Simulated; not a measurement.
# The gap of FeAs2 (Lollingite): a ladder of methods and an error budget, part 2 of 3

Aim: a best estimate of the quasiparticle gap of FeAs2 (Lollingite), with each correction and its cost laid out.

Density functionals, hybrids, G0W0, plane waves, PAW. Known limits of the many-body steps: not at the basis limit; no spin polarisation; d states lean on the start; no spin-orbit coupling; coarse k mesh.

So far. Step 4 (HSE06): The gap stands +0.80 eV against r2SCAN, and the valence top moves to (0.500, 0.500, 0.500). Step 5 (HSE06+SOC): The gap stands +0.01 eV against HSE06.

In doubt: one-shot GW on d or f shells is unsure, so the values of those runs are not to be relied on.

## (6) G0W0, 4×4×6 mesh, 239 empty bands, screening to 110 eV, hard PAW files

G0W0 replaces the xc potential by the self-energy, built once from these orbitals. Only a window of levels is corrected, while the sums run over the empty bands that the input names. This step takes hard PAW files.

This step: G0W0 on r2SCAN, plane waves, PAW.

input.yaml reads:

```yaml
crystal:
  lattice:
    - [5.3012, 0.0, 0.0]
    - [0.0, 5.9858, 0.0]
    - [0.0, 0.0, 2.8822]
  atoms:
    - { symbol: Fe, position: [0.0, 0.0, 0.0] }
    - { symbol: Fe, position: [0.5, 0.5, 0.5] }
    - { symbol: As, position: [0.1763, 0.3624, 0.0] }
    - { symbol: As, position: [0.8237, 0.6376, 0.0] }
    - { symbol: As, position: [0.6763, 0.1376, 0.5] }
    - { symbol: As, position: [0.3237, 0.8624, 0.5] }
kpoints:
  mp_grid: { grid: [4, 4, 6] }
hamiltonian:
  xc: r2scan
  pseudopotentials: { kind: paw, source: dft }
scf:
  occupations: { method: fixed }
gw:
  n_empty_bands: 239
  ecut_chi: 110.0
  qp_bands: [v2, c2]
  qp_kpoints: band_edges
  screening: { model: contour_deformation }
```

Started as:

```
$ dft run input.yaml --threads 4 --pin off --max-ram 138240MiB --backend cuda --events-out ev --progress --plain --runs-dir out --devices 1 --max-vram 26GiB
```

Numbers of over 12 decimals in the logs are rounded to 6 here.

The log of the run:

```text
GPUs: using 1 of 1 available (devices: 1).
[...]
GPU FFT provider: cuFFT
GPU libraries: cuBLAS 13.8.2, cuFFT 12.4.0, cuSOLVER 12.3.4
Crystal: 6 atoms, lattice volume = 91.458 Å³
Basis set: ecut = 1060 eV, 7157 PW (Γ), exchange–correlation on 240×256×128 points (64 copies of the dense FFT grid, shifted against one another)
Bands: 56, of which v1, the nominal top of the filled ones, is band 46 counted from 1 (45 counted from 0)
[...]
1    48     16.3250   -24.3250    -3.4306   -28.6051  0.6892    17.1891    17.1746  root
[...]
35    45     14.2609   -22.5895     2.5574   -20.3159  0.7335    14.5433    14.5447  root
    35    46     14.2609   -22.5895     2.5574   -20.3159  0.7335    14.5433    14.5447  root
    35    47     15.2602   -24.5935    -4.7634   -30.2134  0.6513    16.1447    16.1166  root
    35    48     15.2602   -24.5935    -4.7634   -30.2134  0.6513    16.1447    16.1166  root
[key lines of the parts left out:]
SCF converged after 12 iterations
Free energy (F): -28435.567972 eV
Fermi energy:    14.284195 eV
```

Wall time 2.1 min (1 × NVIDIA H100 80GB HBM3 (shared by 3 runs) with 4 threads of AMD EPYC 7R13 (Zen 3), shared host); peak memory 3.2 GiB; 3.8 min of CPU time.

This step gave:

```
bands summed                                 : 285
RPA ε∞ on this mesh (eigenvalues)            : 20.41, 20.97, 24.14
plane waves in the screening matrix          : 243
G0W0 gap on the mesh                         : 0.5620 eV
k of the valence top                         : 0, 0.25, 0.1667
k of the conduction bottom                   : 0, 0, 0.1667
starting gap on the mesh                     : 0.5980 eV
least direct G0W0 gap on the computed points : 0.7225 eV
```

The gap on the mesh goes from 0.60 eV to 0.56 eV, a correction of −0.04 eV, though a band edge has moved to another state. The start differs from the 0.53 eV found before because this mesh misses an edge (the files differ too).

## (7) G0W0, 4×4×6 mesh, 543 empty bands, screening to 190 eV, hard PAW files

Bands and screening cutoff are moved together, since each hides the error of the other.

Edit input.yaml of step 6 so:

```diff
@@ -20,4 +20,4 @@
 gw:
-  n_empty_bands: 239
-  ecut_chi: 110.0
+  n_empty_bands: 543
+  ecut_chi: 190.0
   qp_bands: [v2, c2]
```

The log of the run:

```text
GPUs: using 1 of 1 available (devices: 1).
[...]
GPU FFT provider: cuFFT
GPU libraries: cuBLAS 13.8.2, cuFFT 12.4.0, cuSOLVER 12.3.4
Crystal: 6 atoms, lattice volume = 91.458 Å³
Basis set: ecut = 1060 eV, 7157 PW (Γ), exchange–correlation on 240×256×128 points (64 copies of the dense FFT grid, shifted against one another)
Bands: 56, of which v1, the nominal top of the filled ones, is band 46 counted from 1 (45 counted from 0)
[...]
1    48     16.3250   -24.3250    -3.7152   -28.6051  0.6796    16.8966    16.8899  root
[...]
35    45     14.2609   -22.5895     2.3631   -20.3159  0.7297    14.3503    14.3505  root
    35    46     14.2609   -22.5895     2.3631   -20.3159  0.7297    14.3503    14.3505  root
    35    47     15.2602   -24.5935    -5.0276   -30.2134  0.6414    15.8669    15.8524  root
    35    48     15.2602   -24.5935    -5.0276   -30.2134  0.6414    15.8669    15.8524  root
[key lines of the parts left out:]
SCF converged after 12 iterations
Free energy (F): -28435.567972 eV
Fermi energy:    14.284195 eV
```

It took 4.1 min on 1 × NVIDIA H100 80GB HBM3 (shared by 3 runs) with 4 threads; peak memory 5.9 GiB; 8 min of CPU time.

Numbers from this step:

| Quantity | Value |
| --- | --- |
| bands summed | 589 |
| RPA ε∞ on this mesh (eigenvalues) | 20.28, 20.92, 24.06 |
| plane waves in the screening matrix | 549 |
| G0W0 gap on the mesh | 0.5470 eV |
| k of the valence top | 0, 0.25, 0.1667 |
| k of the conduction bottom | 0, 0, 0.1667 |
| starting gap on the mesh | 0.5980 eV |
| least direct G0W0 gap on the computed points | 0.7270 eV |

Against the run with 4×4×6 mesh, 239 empty bands, screening to 110 eV, hard PAW files, the gap moves by −0.015 eV.

## (8) G0W0, 4×4×6 mesh, 921 empty bands, screening to 270 eV, hard PAW files

Edit input.yaml of step 7 so:

```diff
@@ -20,4 +20,4 @@
 gw:
-  n_empty_bands: 543
-  ecut_chi: 190.0
+  n_empty_bands: 921
+  ecut_chi: 270.0
   qp_bands: [v2, c2]
```

The log of the run:

```text
GPUs: using 1 of 1 available (devices: 1).
[...]
GPU FFT provider: cuFFT
GPU libraries: cuBLAS 13.8.2, cuFFT 12.4.0, cuSOLVER 12.3.4
Crystal: 6 atoms, lattice volume = 91.458 Å³
Basis set: ecut = 1060 eV, 7157 PW (Γ), exchange–correlation on 240×256×128 points (64 copies of the dense FFT grid, shifted against one another)
Bands: 56, of which v1, the nominal top of the filled ones, is band 46 counted from 1 (45 counted from 0)
Symmetry: 8 space group operations
[...]
k-points: 36 of 96
[...]
GPU buffer pool allocated for 122880 grid points (all kernels)
[...]
SCF iter   1: F=—  HF=-28444.512056 eV  |F-HF|=—  |Δ(HF+E_count)|=         —  Δρ=2.56e-1  dr2=8.87e1  dr2_τ=1.11e1  ethr=3.10e-3  ⟨swp⟩=4.4  Hψ=5597  notcnv=0  defer=256
[...]
SCF iter  12: F=-28435.567972 eV  HF=-28435.567972 eV  |F-HF|=6.88e-9  |Δ(HF+E_count)|=   2.32e-9  Δρ=6.70e-6  dr2=1.39e-8  dr2_τ=8.90e-9  ethr=1.09e-10  ⟨swp⟩=10.2  Hψ=7256  notcnv=0
SCF 1 converged in 12 iterations: F = -28435.567972 eV  dr2 = 1.39e-8
[...]
G₀W₀ screening: q 1/36
[... further progress lines ...]
SCF converged after 12 iterations
Free energy (F): -28435.567972 eV
[...]
Internal energy: -28435.567972 eV  (E = F + TS)
E sigma→0 (E₀):  -28435.567972 eV
Fermi energy:    14.284195 eV
[...]
--- Band table (eV; the first three rows and the last of 36) ---
  k-point 0: bands = [... 42 lower, 13.7463, 14.0337, 14.1137, 14.2250, 16.2676, 17.0473, 18.8809, 19.4265, ... 6 higher]
  k-point 1: bands = [... 42 lower, 13.7087, 13.7226, 13.8936, 14.1289, 15.1162, 16.3250, 16.7994, 17.9904, ... 6 higher]
  k-point 2: bands = [... 42 lower, 13.3393, 13.5065, 13.6260, 14.1209, 14.8822, 15.2409, 16.3059, 16.3339, ... 6 higher]
  k-point 35: bands = [... 42 lower, 13.4956, 13.4956, 14.2609, 14.2609, 15.2602, 15.2602, 17.1561, 17.1561, ... 6 higher]
[...]
0    45     14.1137   -36.1639     5.8975   -30.9244  0.6257    14.7578    14.7717  root
     0    46     14.2250   -32.5457     3.6037   -29.4561  0.6513    14.7332    14.7393  root
     0    47     16.2676   -25.3180    -3.7879   -29.5671  0.6668    16.7308    16.7288  root
     0    48     17.0473   -10.8598    -4.2647   -14.9883  0.7716    16.9112    16.9110  root
     1    45     13.8936   -34.7571     5.7412   -29.6357  0.6241    14.4987    14.5135  root
     1    46     14.1289   -31.4617     3.2960   -28.6366  0.6573    14.5946    14.5999  root
     1    47     15.1162   -19.3778    -3.5404   -23.1487  0.6958    15.3476    15.3467  root
     1    48     16.3250   -24.3250    -3.8571   -28.6051  0.6723    16.7511    16.7481  root
     2    45     13.6260   -33.6355     5.4929   -28.7260  0.6212    14.1937    14.2094  root
     2    46     14.1209   -31.9815     3.6331   -28.8374  0.6533    14.6042    14.6100  root
     2    47     14.8822   -24.6023    -4.1090   -29.1926  0.6445    15.3685    15.3635  root
     2    48     15.2409   -20.8978    -4.0830   -25.2915  0.6785    15.5542    15.5516  root
     3    45     13.9776   -31.6885     4.6035   -27.5600  0.6524    14.4456    14.4526  root
     3    46     13.9776   -31.6885     4.6035   -27.5600  0.6524    14.4456    14.4526  root
     3    47     15.1785   -24.3293    -4.7003   -29.5003  0.6407    15.6568    15.6492  root
     3    48     15.1785   -24.3293    -4.7003   -29.5003  0.6407    15.6568    15.6492  root
     4    45     14.0503   -35.7131     5.9335   -30.4219  0.6254    14.6785    14.6926  root
     4    46     14.1668   -31.9246     3.7928   -28.6213  0.6543    14.6503    14.6563  root
     4    47     16.4230   -23.5348    -4.0644   -27.9841  0.6776    16.8085    16.8078  root
     4    48     17.3403   -15.7621    -4.3605   -20.1754  0.7398    17.3933    17.3932  root
     5    45     13.9774   -27.6347     3.4367   -24.4775  0.6778    14.2546    14.2570  root
     5    46     14.2537   -33.0197     4.3969   -29.1497  0.6511    14.7737    14.7806  root
     5    47     15.3428   -19.5907    -3.4111   -23.2346  0.6965    15.5768    15.5756  root
     5    48     16.4505   -15.8589    -3.7869   -19.6915  0.7246    16.4961    16.4962  root
[...]
34    45     14.0321   -29.1143     4.0499   -25.4240  0.6698    14.3878    14.3917  root
    34    46     14.0321   -29.1143     4.0499   -25.4240  0.6698    14.3878    14.3917  root
    34    47     15.1692   -23.0332    -4.6414   -28.0673  0.6580    15.5660    15.5618  root
    34    48     15.1692   -23.0332    -4.6414   -28.0673  0.6580    15.5660    15.5618  root
    35    45     14.2609   -22.5895     2.2779   -20.3159  0.7273    14.2652    14.2652  root
    35    46     14.2609   -22.5895     2.2779   -20.3159  0.7273    14.2652    14.2652  root
    35    47     15.2602   -24.5935    -5.1517   -30.2134  0.6344    15.7372    15.7283  root
    35    48     15.2602   -24.5935    -5.1517   -30.2134  0.6344    15.7372    15.7283  root
```

The job ended after 7.3 min (1 × NVIDIA H100 80GB HBM3 (shared by 3 runs) with 4 threads; peak memory 11 GiB).

Numbers from this step:

```
bands summed                                 : 967
RPA ε∞ on this mesh (eigenvalues)            : 20.26, 20.90, 24.04
plane waves in the screening matrix          : 905
q-points in the mesh                         : 96
G0W0 gap on the mesh                         : 0.5661 eV
k of the valence top                         : 0, 0.25, 0.1667
k of the conduction bottom                   : 0, 0, 0.1667
starting gap on the mesh                     : 0.5980 eV
Z at the valence top                         : 0.6511
Z at the conduction bottom                   : 0.6958
least direct G0W0 gap on the computed points : 0.7468 eV
```

Against the run with 4×4×6 mesh, 543 empty bands, screening to 190 eV, hard PAW files, the gap moves by +0.019 eV.

Limits: finite bands, cutoff and mesh; no spin polarisation; d states lean on the start; no spin-orbit coupling; coarse k mesh. v1 is the top filled band, c1 the lowest empty one. The levels before and after the correction (eV, zero at the valence-band top of each column):

```
           conduction bottom  valence top
Kohn-Sham               0.60         0.00
     G0W0               0.57         0.00
```

```csv
,level,occupation,energy (eV)
Kohn-Sham,(0 0 0.167) v2,2,-0.391
Kohn-Sham,(0 0 0.167) v1,2,-0.155
Kohn-Sham,(0 0 0.167) c1,0,0.832
Kohn-Sham,(0 0 0.167) c2,0,2.041
Kohn-Sham,(0 0.25 0.167) v2,2,-0.307
Kohn-Sham,(0 0.25 0.167) v1,2,-0.030
Kohn-Sham,(0 0.25 0.167) c1,0,1.059
Kohn-Sham,(0 0.25 0.167) c2,0,2.166
G0W0,(0 0 0.167) v2,2,-0.267
G0W0,(0 0 0.167) v1,2,-0.181
G0W0,(0 0 0.167) c1,0,0.566
G0W0,(0 0 0.167) c2,0,1.968
G0W0,(0 0.25 0.167) v2,2,-0.524
G0W0,(0 0.25 0.167) v1,2,0.000
G0W0,(0 0.25 0.167) c1,0,0.795
G0W0,(0 0.25 0.167) c2,0,1.716
```

How the two edges are built up, in eV (the quasiparticle level is the starting level plus Σx plus Σc less Vxc):

```
      run               edge  start      Σx     Σc     Vxc     Z     QP
285 bands        valence top  14.25  -33.02   4.73  -29.15  0.66  15.12
285 bands  conduction bottom  15.12  -19.38  -3.21  -23.15  0.71  15.68
589 bands        valence top  14.25  -33.02   4.52  -29.15  0.66  14.90
589 bands  conduction bottom  15.12  -19.38  -3.44  -23.15  0.70  15.45
967 bands        valence top  14.25  -33.02   4.40  -29.15  0.65  14.78
967 bands  conduction bottom  15.12  -19.38  -3.54  -23.15  0.70  15.35
```

 Where G0W0 reorders the edges (285 bands, 589 bands and 967 bands), the two states listed lie further apart at the start than the starting gap.

## (9) G0W0@r2SCAN, 6×4×10 mesh, 239 empty bands, screening to 110 eV, hard PAW files

Only the mesh changes. It samples the long-range screening, which converges on its own terms. Bands and cutoff differ from the step before, so it is read against an earlier run that matches them.

Edit input.yaml of step 8 so:

```diff
@@ -13,3 +13,3 @@
 kpoints:
-  mp_grid: { grid: [4, 4, 6] }
+  mp_grid: { grid: [6, 4, 10] }
 hamiltonian:
@@ -20,4 +20,4 @@
 gw:
-  n_empty_bands: 921
-  ecut_chi: 270.0
+  n_empty_bands: 239
+  ecut_chi: 110.0
   qp_bands: [v2, c2]
```

The log of the run:

```text
GPUs: using 1 of 1 available (devices: 1).
[...]
GPU FFT provider: cuFFT
GPU libraries: cuBLAS 13.8.2, cuFFT 12.4.0, cuSOLVER 12.3.4
Crystal: 6 atoms, lattice volume = 91.458 Å³
Basis set: ecut = 1060 eV, 7157 PW (Γ), exchange–correlation on 240×256×128 points (64 copies of the dense FFT grid, shifted against one another)
Bands: 56, of which v1, the nominal top of the filled ones, is band 46 counted from 1 (45 counted from 0)
[...]
45    47     15.2583   -22.0660    -3.9719   -26.7470  0.6802    15.9877    15.9673  root ?
[...]
71    45     14.2614   -22.5859     2.5459   -20.3242  0.7334    14.5442    14.5456  root
    71    46     14.2614   -22.5859     2.5459   -20.3242  0.7334    14.5442    14.5456  root
    71    47     15.2618   -24.6071    -4.7528   -30.2133  0.6509    16.1459    16.1151  root
    71    48     15.2618   -24.6071    -4.7528   -30.2133  0.6509    16.1459    16.1151  root
[key lines of the parts left out:]
SCF converged after 12 iterations
Free energy (F): -28435.576314 eV
Fermi energy:    14.291190 eV
```

Wall time 7 min (1 × NVIDIA H100 80GB HBM3 (shared by 3 runs) with 4 threads); peak memory 5 GiB.

Numbers from this step:

* bands summed: 285
* RPA ε∞ on this mesh (eigenvalues): 19.35, 20.92, 24.03
* plane waves in the screening matrix: 243
* G0W0 gap on the mesh: 0.4957 eV
* k of the valence top: 0, 0.25, 0.2
* k of the conduction bottom: 0, 0, 0.2
* starting gap on the mesh: 0.5495 eV
* least direct G0W0 gap on the computed points: 0.6596 eV

Against the run with 4×4×6 mesh, 239 empty bands, screening to 110 eV, hard PAW files, the gap moves by −0.07 eV, while the start moved by −0.05 eV. A band edge is found at another k point on this mesh.

(Continued in part 3 of 3.)

[Paths, hosts, dates, memory and timing lines, banners, echoed tables and standing remarks are left out of the program output.]

[Logs are printed without paths, hosts, clocks, repeated set-up lines and the standing remarks that a program may print on its own settings, such as how far it seeks lower states.]

[Runs of the session that timed out or met a known fault of the program may be left out.]

[Cells called generated may have been cut or substituted from an entry of the Crystallography Open Database or the Materials Project.]

[Hosts, paths, dates, database ids (printed as entryN), source tags and the programs' standing remarks are cut or masked in the printed files.]
